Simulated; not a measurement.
# LaOF (P4/nmm): S_F, q = 0, part 2 of 2

Aim: the structure, spin and electronic states of S_F in LaOF (P4/nmm) with charge 0. The model is a cell of 72 host atoms with 1 F taken out and 1 S put in.

Plane-wave PAW DFT, PBEsol; relaxation and single points of a defect supercell.

So far: The structure; Geometry, PBEsol.

### Step 3. Single point on the relaxed structure

Level of this step: plane-wave PAW DFT, PBEsol; single point of a neutral defect supercell on the structure relaxed with PBEsol.

Defect states can disperse in a cell of this size, so the energy is taken again at a 2×2×2 shifted mesh, on the relaxed structure. This run also reports how far each state near the gap is spread, and the spin density at the nuclei.

The sampling is now a 2×2×2 shifted mesh.

File q0_M1.point/input.yaml:

```yaml
crystal:
  checkpoint: "../q0_M1.relax.run"
  host: checkpoint
basis:
  ecutwfc: 420
  xc_grid: 2
hamiltonian:
  xc: pbesol
kpoints:
  mp_grid: { grid: [2, 2, 2], shift: [0.5, 0.5, 0.5] }
magnetization:
  spin_polarized: true
  initial_magnetization: 1
  spin_locking: { lock_magnetization: hard }
scf:
  occupations: { method: fermi_dirac, width: 0.01 }
  max_iter: 80
output:
  forces: true
  eigenvalues: true
  charged_corrections:
    epsilon: [3.78, 3.78, 3.33]
    static_epsilon: [17.99, 17.99, 12.96]
    defect_position: [0.666667, 0.666667, 0.5]
  eigenstates: { localisation: true }
  populations: true
  efg: {}
  band_densities: [{ bands: [v1, v1] }, { bands: [c1, c1] }]
  write_density: true
  write_potential: true
  volumetric_format: npy
  elf: true
checkpoint:
  read: "../q0_M1.relax.run"
  write: "../q0_M1.point.run"
  compress: false
  write_wavefunctions: false
  write_every: 100000
```

Run with:

```
dft run input.yaml --threads 4 --pin off --max-ram 7536MiB --backend cpu --events-out ev --progress --plain --runs-dir out
```

Numbers of over 12 decimals in the logs are rounded to 6 here.

The program printed:

```text
[...]
crystal.checkpoint: the structure is that of <dir>, a `relax` run, at its step 6: its result, under pbesol at a charge of 0 e; 72 atoms read, 0 with a starting moment; crystal.structure_sha256 for this input is
La: projections on atomic orbitals take those of the free atom [Kr 4d10] 4f0 5s2 5p6 5d1 6s2, of charge +0.00 (hamiltonian.pseudopotentials.projection_atoms); the dataset's partial waves leave at most 1.9e-5 of an orbital's norm unspanned inside its sphere
La: output.efg is read without spin–orbit coupling, which moves field gradients at and beside such atoms by some per cent and up to a factor of two; PAW files take it under magnetization.noncollinear and magnetization.spin_orbit
[...]
Crystal: 72 atoms, lattice volume = 1131.773 Å³
Basis set: ecut = 420 eV, 22109 PW (Γ), exchange–correlation on 128×160×160 points (8 copies of the dense FFT grid, shifted against one another)
Bands: 360, of which v1, the nominal top of the filled ones, is band 288 counted from 1 (287 counted from 0)
Symmetry: 1 space group operations
[...]
k-points: 4 of 8 (time reversal used)
[...]
Stability of the state it starts from, as read at its close in the collinear treatment: not read negative (Ritz values of 1 − χ₀K, real part plus size of imaginary part, from 1.0 to 1.2, by its mixing steps under no symmetry); [...]
Starting moments: Σ|m| = 1 μB on 72 of 72 sites; this step starts from the density that it was given
[...]
iter 1 solved again at ethr=2.86e-8 eV; its pass at ethr=3.10e-3 eV (dr2=1.64e-4 eV) is discarded
[...]
SCF iter   7: F=-180773.725385 eV  HF=-180773.725385 eV  |F-HF|=2.04e-10  |Δ(HF+E_count)|=   7.95e-9  Δρ=6.16e-7 (↑4.64e-7 ↓6.16e-7)  dr2=1.44e-8  dr2_m=4.38e-10  M=1.000 μB ∫|m|=1.085 μB  ethr=1.24e-11  ⟨swp⟩=7.5  Hψ=15940  notcnv=0
SCF 1 converged in 7 iterations: F = -180773.725385 eV  dr2 = 1.44e-8
[...]
SCF converged after 7 iterations
[...]
Magnetization: 1.0000 μB (288.0000 up, 287.0000 down)
Absolute magnetization: 1.0861 μB (∫|ρ↑−ρ↓|, with the PAW one-centre terms)
[...]
Per-site moments (μB) at R_I (Å): [(0.000112613, 0.971393), (3.13042152542408e-5, 0.978599), (3.174370746005924e-5, 0.978729), [... 69 left out ...]
Free energy (F): -180773.725385 eV
[...]
Internal energy: -180773.725385 eV  (E = F + TS)
E sigma→0 (E₀):  -180773.725385 eV
Fermi energy:    8.876347 (↑ 10.757301, ↓ 8.876345) eV
[...]
--- Forces (eV/Å), atoms counted from 1 ---
  atom   1  La     0.00117034    -0.00261399    -0.00804572
  atom   2  La     0.00130189     0.00449431    -0.01004507
  [... 30 atoms left out ...]
  atom  33  F      0.00522191     0.00644054    -0.00200040
  [... 4 atoms left out ...]
  atom  38  La     0.00683313     0.00373068    -0.00800718
  atom  39  La    -0.00926102    -0.00385876    -0.00832675
  [... 5 atoms left out ...]
  atom  45  O      0.00174887     0.00074013    -0.00752816
  [... 13 atoms left out ...]
  atom  59  La    -0.00569114     0.00678429     0.00370820
  atom  60  La     0.00357623    -0.00813020     0.00611051
  [... 2 atoms left out ...]
  atom  63  O      0.00115982     0.00010229     0.00332964
  [... 3 atoms left out ...]
  atom  67  F     -0.00720738     0.01050054     0.01172380
  [... 1 atom left out ...]
  atom  69  F     -0.00668177    -0.00605132    -0.00078068
  [... 2 atoms left out ...]
  atom  72  S     -0.00002100    -0.00084403    -0.00457405
  max |Σ_I F_I| component: 1.12e-4 eV/Å
--- PAW observables at the nuclei: V_zz in 10²¹ V/m², potentials from the cell's mean, atoms counted from 1 ---
  [... 64 lines on atoms farther from the defect left out ...]
  atom  33  F  V_zz =    -1.245721   η = 0.3700   by run symmetry: allowed
            electrostatic potential = -742.349560 V   contact ρ = 3109.704849 e/Å³   contact ρ_s (e/Å³): all electrons -0.006859, valence -0.006868
  [... 8 lines on atoms farther from the defect left out ...]
  atom  38  La V_zz =    -7.345569   η = 0.2506   by run symmetry: allowed
[...]
atom  39  La V_zz =    -7.324484   η = 0.2561   by run symmetry: allowed
[...]
atom  45  O  V_zz =    +4.435420   η = 0.1640   by run symmetry: allowed
[...]
atom  59  La V_zz =    -7.409200   η = 0.5504   by run symmetry: allowed
[...]
atom  60  La V_zz =    -7.420946   η = 0.5461   by run symmetry: allowed
[...]
atom  63  O  V_zz =    +4.465872   η = 0.1859   by run symmetry: allowed
[...]
atom  67  F  V_zz =    -1.235259   η = 0.2390   by run symmetry: allowed
[...]
atom  69  F  V_zz =    -1.246495   η = 0.3706   by run symmetry: allowed
[...]
atom  72  S  V_zz =   +20.898333   η = 0.0115   by run symmetry: allowed
[...]
--- Band table (eV; the first three rows and the last of 8) ---
[...]
[... further k-points left out ...]
--- Löwdin populations: 72 sites ---
  site symbol       q [e]    m [muB]
     0     La     10.0305     0.0001
     1     La     10.0290    -0.0000
  [... 30 atoms left out ...]
    32      F      7.4190     0.0003
  [... 4 atoms left out ...]
    37     La     10.1724     0.0115
    38     La     10.1725     0.0115
  [... 5 atoms left out ...]
    44      O      6.4864     0.1573
  [... 13 atoms left out ...]
    58     La     10.1711     0.0111
    59     La     10.1711     0.0111
  [... 2 atoms left out ...]
    62      O      6.4837     0.1605
  [... 3 atoms left out ...]
    66      F      7.4203     0.0002
  [... 1 atom left out ...]
    68      F      7.4190     0.0003
  [... 2 atoms left out ...]
    71      S      6.0332     0.5331
  spilling = 0.002087 (of n_electrons = 575.000000)
--- Band densities, each state counted as filled ---
  window                                       electrons  max residual (eV)  cut levels
  bands: [v1, v1]                    1.000000 + 1.000000             2.1e-4           0
  bands: [c1, c1]                    1.000000 + 1.000000             4.7e-4           0
```

The job ended after 6.4 min (4 threads of Arm Neoverse V2, shared host; peak memory 5.6 GiB; 25 min of CPU time).

Reading the cycles: dr2 is the Hartree energy of the density residual (eV), the measure of convergence; HF is the Harris–Foulkes estimate of the energy, which meets the free energy F at convergence.

Under PBEsol at a 2×2×2 shifted mesh the largest force component on this structure is 0.01 eV/Å.

From eigenstates.tsv, first k-point; energies on the run's zero. The participation number counts the atoms that a state is spread over, of 72; bands count from 0.

```tsv
spin	band	energy (eV)	occupation	participation	largest share on	share
down	281	8.127	1.00	29.5	O45	0.06
down	282	8.154	1.00	31.1	O45	0.05
down	283	8.194	1.00	31.7	O9	0.05
down	284	8.208	1.00	23.5	O10	0.08
down	285	8.574	1.00	4.5	S72	0.45
down	286	8.596	1.00	4.8	S72	0.44
down	287	9.151	0.00	3.6	S72	0.48
down	288	13.008	0.00	52.3	La20	0.03
down	289	13.012	0.00	51.5	La40	0.03
down	290	13.115	0.00	50.2	La55	0.04
down	291	13.121	0.00	54.6	La22	0.03
up	282	8.135	1.00	30.4	O9	0.06
up	283	8.174	1.00	31.1	O9	0.05
up	284	8.189	1.00	23.5	O10	0.08
up	285	8.447	1.00	6.2	S72	0.38
up	286	8.470	1.00	6.2	S72	0.37
up	287	8.512	1.00	5.1	S72	0.38
up	288	13.004	0.00	52.5	La20	0.03
up	289	13.007	0.00	51.7	La40	0.03
up	290	13.112	0.00	51.0	La55	0.04
up	291	13.115	0.00	54.0	La1	0.03
up	292	13.118	0.00	54.3	La22	0.04
```

Under PBEsol at the first k-point of a 2×2×2 shifted mesh, the highest filled state is spin down, spread over 5 of 72 atoms, and the lowest empty one, 0.56 eV above it, is spin down, spread over 4 of 72 atoms.

Löwdin populations of the atoms near the centre, and their excess over far atoms of the same element, which can also hold differences between inequivalent host sites (the log counts sites from 0):

```tsv
atom	distance from the centre (Å)	electrons	excess
S72	0.00	6.033	-
La60	2.75	10.171	0.131
La38	2.75	10.172	0.133
La39	2.75	10.172	0.133
La59	2.75	10.171	0.131
O63	2.82	6.484	-0.007
O45	2.84	6.486	-0.004
F69	3.01	7.419	0.001
```

The largest moments in the atoms' spheres: S72 0.45, O63 0.15, O45 0.15, O43 0.01, O44 0.01, O26 0.01 μB.

Contact couplings A = (2/3) μ0 ge μB gN μN ρs / (2S h), for each element's most abundant magnetic isotope:

```tsv
atom	isotope	distance from the centre (Å)	contact spin density (e/Å³)	A (MHz)
O63	17O	2.82	0.181	-16.3
O45	17O	2.84	0.170	-15.3
La42	139La	4.59	0.155	14.6
La41	139La	4.59	0.155	14.6
La57	139La	4.57	0.154	14.5
La56	139La	4.57	0.154	14.5
S72	33S	0.00	0.190	9.7
La38	139La	2.75	-0.0676	-6.4
La39	139La	2.75	-0.0675	-6.4
La60	139La	2.75	-0.0669	-6.3
```

Spin density in the ac plane at fractional y = 0.667, through the centre, with atoms of La and O and F and S within 0.45 Å of it.

Ten even steps from '0' (0.00 e/Å³) to '9' (0.24 e/Å³), each cell a mean:
```
0000000000000000000000000
0000000000000000000000000
0000000000000000000000000
0000000000000000000000000
0000000000000001330000000
0000000000000001770000000
0000000000000002991000000
0000000000000000210000000
0000000000000000000000000
0000000000000002332000000
0000000000000015994100000
0000000000000001221000000
0000000000000013663000000
0000000000000014884100000
0000000000000001111000000
0000000000000000000000000
0000000000000001551000000
0000000000000001870000000
0000000000000001761000000
0000000000000000110000000
0000000000000000000000000
0000000000000000000000000
0000000000000000000000000
0000000000000000000000000
```
Columns run along a (9.0 Å), rows up along c (11.6 Å). Atoms in or near the plane, at fractional coordinates: La at (0.17, 0.14), O at (0.67, 0.25), F at (0.67, 0.00), La at (0.17, 0.64), O at (0.67, 0.74), S at (0.67, 0.50).

Electrostatic potential energy in the ac plane at fractional y = 0.667, through the centre, with atoms of La and O and F and S within 0.45 Å of it. With pseudopotentials it is smooth inside the atoms' cores, unlike the true potential.

Values in eV, 13 rows by 16 columns, each cell a mean:
```
 13  13  12  12  13  12   9   7   8   8 -10  -5  10   8   8  10
 11  13  13  13  13   9   0 -12  -6   7  12  11   4  -9  -9   4
 12  13  11  12  13  11   5  -2   2   7  -6  -1   7   0   0   8
 11   0 -13 -10   5  12  12  12  12   6 -23 -16  11  12  12  12
  5 -23 -20 -27 -13   9  13  13  13  13  12  13  13  13  13  13
  9  -4 -18 -15   2  11  13  14  13   6  -8  -5  10  13  14  13
 13  12  10  11  12  13  12  12  11  -8 -24 -24   2  12  12  13
 11  13  13  13  13  10   5   1   5   7   0   2   8   4   2   7
 11  13  13  13  12   9  -1  -9   1  10   9  10   8  -3  -7   3
 12  10   6   7  11  11   9   8  10   4 -28 -20  10   9   8  10
  8 -13 -24 -24  -4  10  13  13  12  12   3   6  12  13  13  13
  6 -19 -23 -26 -10   9  13  13  12  12  12  12  12  12  13  12
 11   6  -1   1   8  12  13  13  13   7 -19 -12  12  13  13  13
```
Columns run along a (9.0 Å; values clipped at the 3rd and 97th percentile), rows up along c (11.6 Å). Atoms in or near the plane, at fractional coordinates: La at (0.17, 0.14), O at (0.67, 0.25), F at (0.67, 0.00), La at (0.17, 0.64), O at (0.67, 0.74), S at (0.67, 0.50).

ELF of down spins in the ac plane at fractional y = 0.667, through the centre, with atoms of La and O and F and S within 0.45 Å of it. It is the smooth field of the valence electrons, not physical close to the nuclei.

Values, 13 rows by 16 columns, each cell a mean:
```
0.22 0.05 0.01 0.01 0.09 0.25 0.24 0.20 0.15 0.43 0.69 0.66 0.28 0.17 0.20 0.27
0.04 0.02 0.01 0.01 0.03 0.08 0.46 0.77 0.69 0.18 0.12 0.10 0.32 0.76 0.71 0.29
0.27 0.09 0.04 0.04 0.14 0.28 0.31 0.43 0.33 0.41 0.64 0.61 0.32 0.38 0.39 0.29
0.29 0.36 0.66 0.59 0.27 0.37 0.47 0.16 0.14 0.70 0.65 0.73 0.52 0.08 0.27 0.51
0.27 0.78 0.30 0.49 0.70 0.14 0.12 0.05 0.06 0.24 0.41 0.37 0.16 0.04 0.08 0.11
0.17 0.51 0.70 0.68 0.37 0.15 0.14 0.04 0.34 0.61 0.44 0.52 0.57 0.20 0.05 0.18
0.38 0.11 0.06 0.06 0.18 0.41 0.29 0.06 0.52 0.88 0.30 0.54 0.85 0.30 0.10 0.39
0.08 0.04 0.01 0.01 0.05 0.10 0.29 0.46 0.30 0.36 0.39 0.41 0.31 0.36 0.42 0.20
0.11 0.05 0.02 0.02 0.07 0.15 0.45 0.66 0.43 0.23 0.49 0.43 0.21 0.55 0.62 0.33
0.42 0.14 0.22 0.18 0.20 0.47 0.42 0.20 0.15 0.69 0.64 0.73 0.50 0.12 0.27 0.49
0.25 0.61 0.63 0.67 0.47 0.27 0.42 0.17 0.08 0.41 0.57 0.55 0.28 0.06 0.28 0.42
0.24 0.78 0.44 0.59 0.67 0.11 0.06 0.03 0.02 0.09 0.20 0.17 0.06 0.02 0.04 0.06
0.24 0.22 0.46 0.40 0.17 0.33 0.44 0.14 0.08 0.61 0.71 0.73 0.42 0.04 0.26 0.47
```
Columns run along a (9.0 Å), rows up along c (11.6 Å). Atoms in or near the plane, at fractional coordinates: La at (0.17, 0.14), O at (0.67, 0.25), F at (0.67, 0.00), La at (0.17, 0.64), O at (0.67, 0.74), S at (0.67, 0.50).

From the caveats of place-levels on the PBEsol run of this state at a 2×2×2 shifted mesh, each cut to its opening words:

- charge 0 (1 μB): its displacements don't fall off away from the defect: farther atoms stand 0.037 Å off the host's places

### Step 4. Outcome

```yaml
charge: 0
total_moment: 1.00 μB, locked in the input
energy_gained_in_the_first_finished_relaxation_of_this_state_as_set_up: 1.59 eV, from the randomly displaced start
largest_displacement_from_the_ideal_sites: 0.18 Å
neighbours_of_s72: La 2.75, La 2.75, La 2.75, La 2.75, O 2.82, O 2.84 Å
move_of_s72_off_its_site: 0.00 Å
highest_filled_state_at_the_first_k_point: spin down, spread over 5 of 72 atoms
lowest_empty_state_at_the_first_k_point: 0.56 eV above it, spin down, spread over 4 of 72 atoms
largest_moment_in_an_atom_s_sphere: 0.45 μB on S72
largest_contact_hyperfine_coupling: -16.3 MHz (17O, O63)
```

At charge 0 the cell relaxes by 1.59 eV from its start (a figure that depends in part on that start) in its first finished relaxation; after the last one (PBEsol) atoms stand up to 0.18 Å from the ideal sites; at the first k-point the highest filled state is spread over 5 of 72 atoms and the lowest empty one lies 0.56 eV above it. place-levels (PBEsol) holds charge 0 at 1 μB, and puts (0/−1) at 0.81 eV above the valence top, with a gap of 4.61 eV. The energy fell by 1.586 eV from the randomly displaced start; against the sites as typed, F67 ends farthest off, by 0.18 Å, once the mean shift is taken out. What this leaves open: PBEsol makes the gap too small and tends to spread out bound carriers; spin–orbit coupling, which can matter with heavy atoms, is left out.

[Logs are printed without paths, hosts, clocks, repeated set-up lines and the standing remarks that a program may print on its own settings, such as how far it seeks lower states.]

[Hosts, paths, dates, database ids (printed as entryN), source tags and the programs' standing remarks are cut or masked in the printed files.]

[A defect's name tells the site on which it was built; relaxed atoms can leave that site.]

[For some hosts the program warned that the k-mesh of the response run may be too coarse for force constants and the static dielectric constant; such warnings are not shown here.]
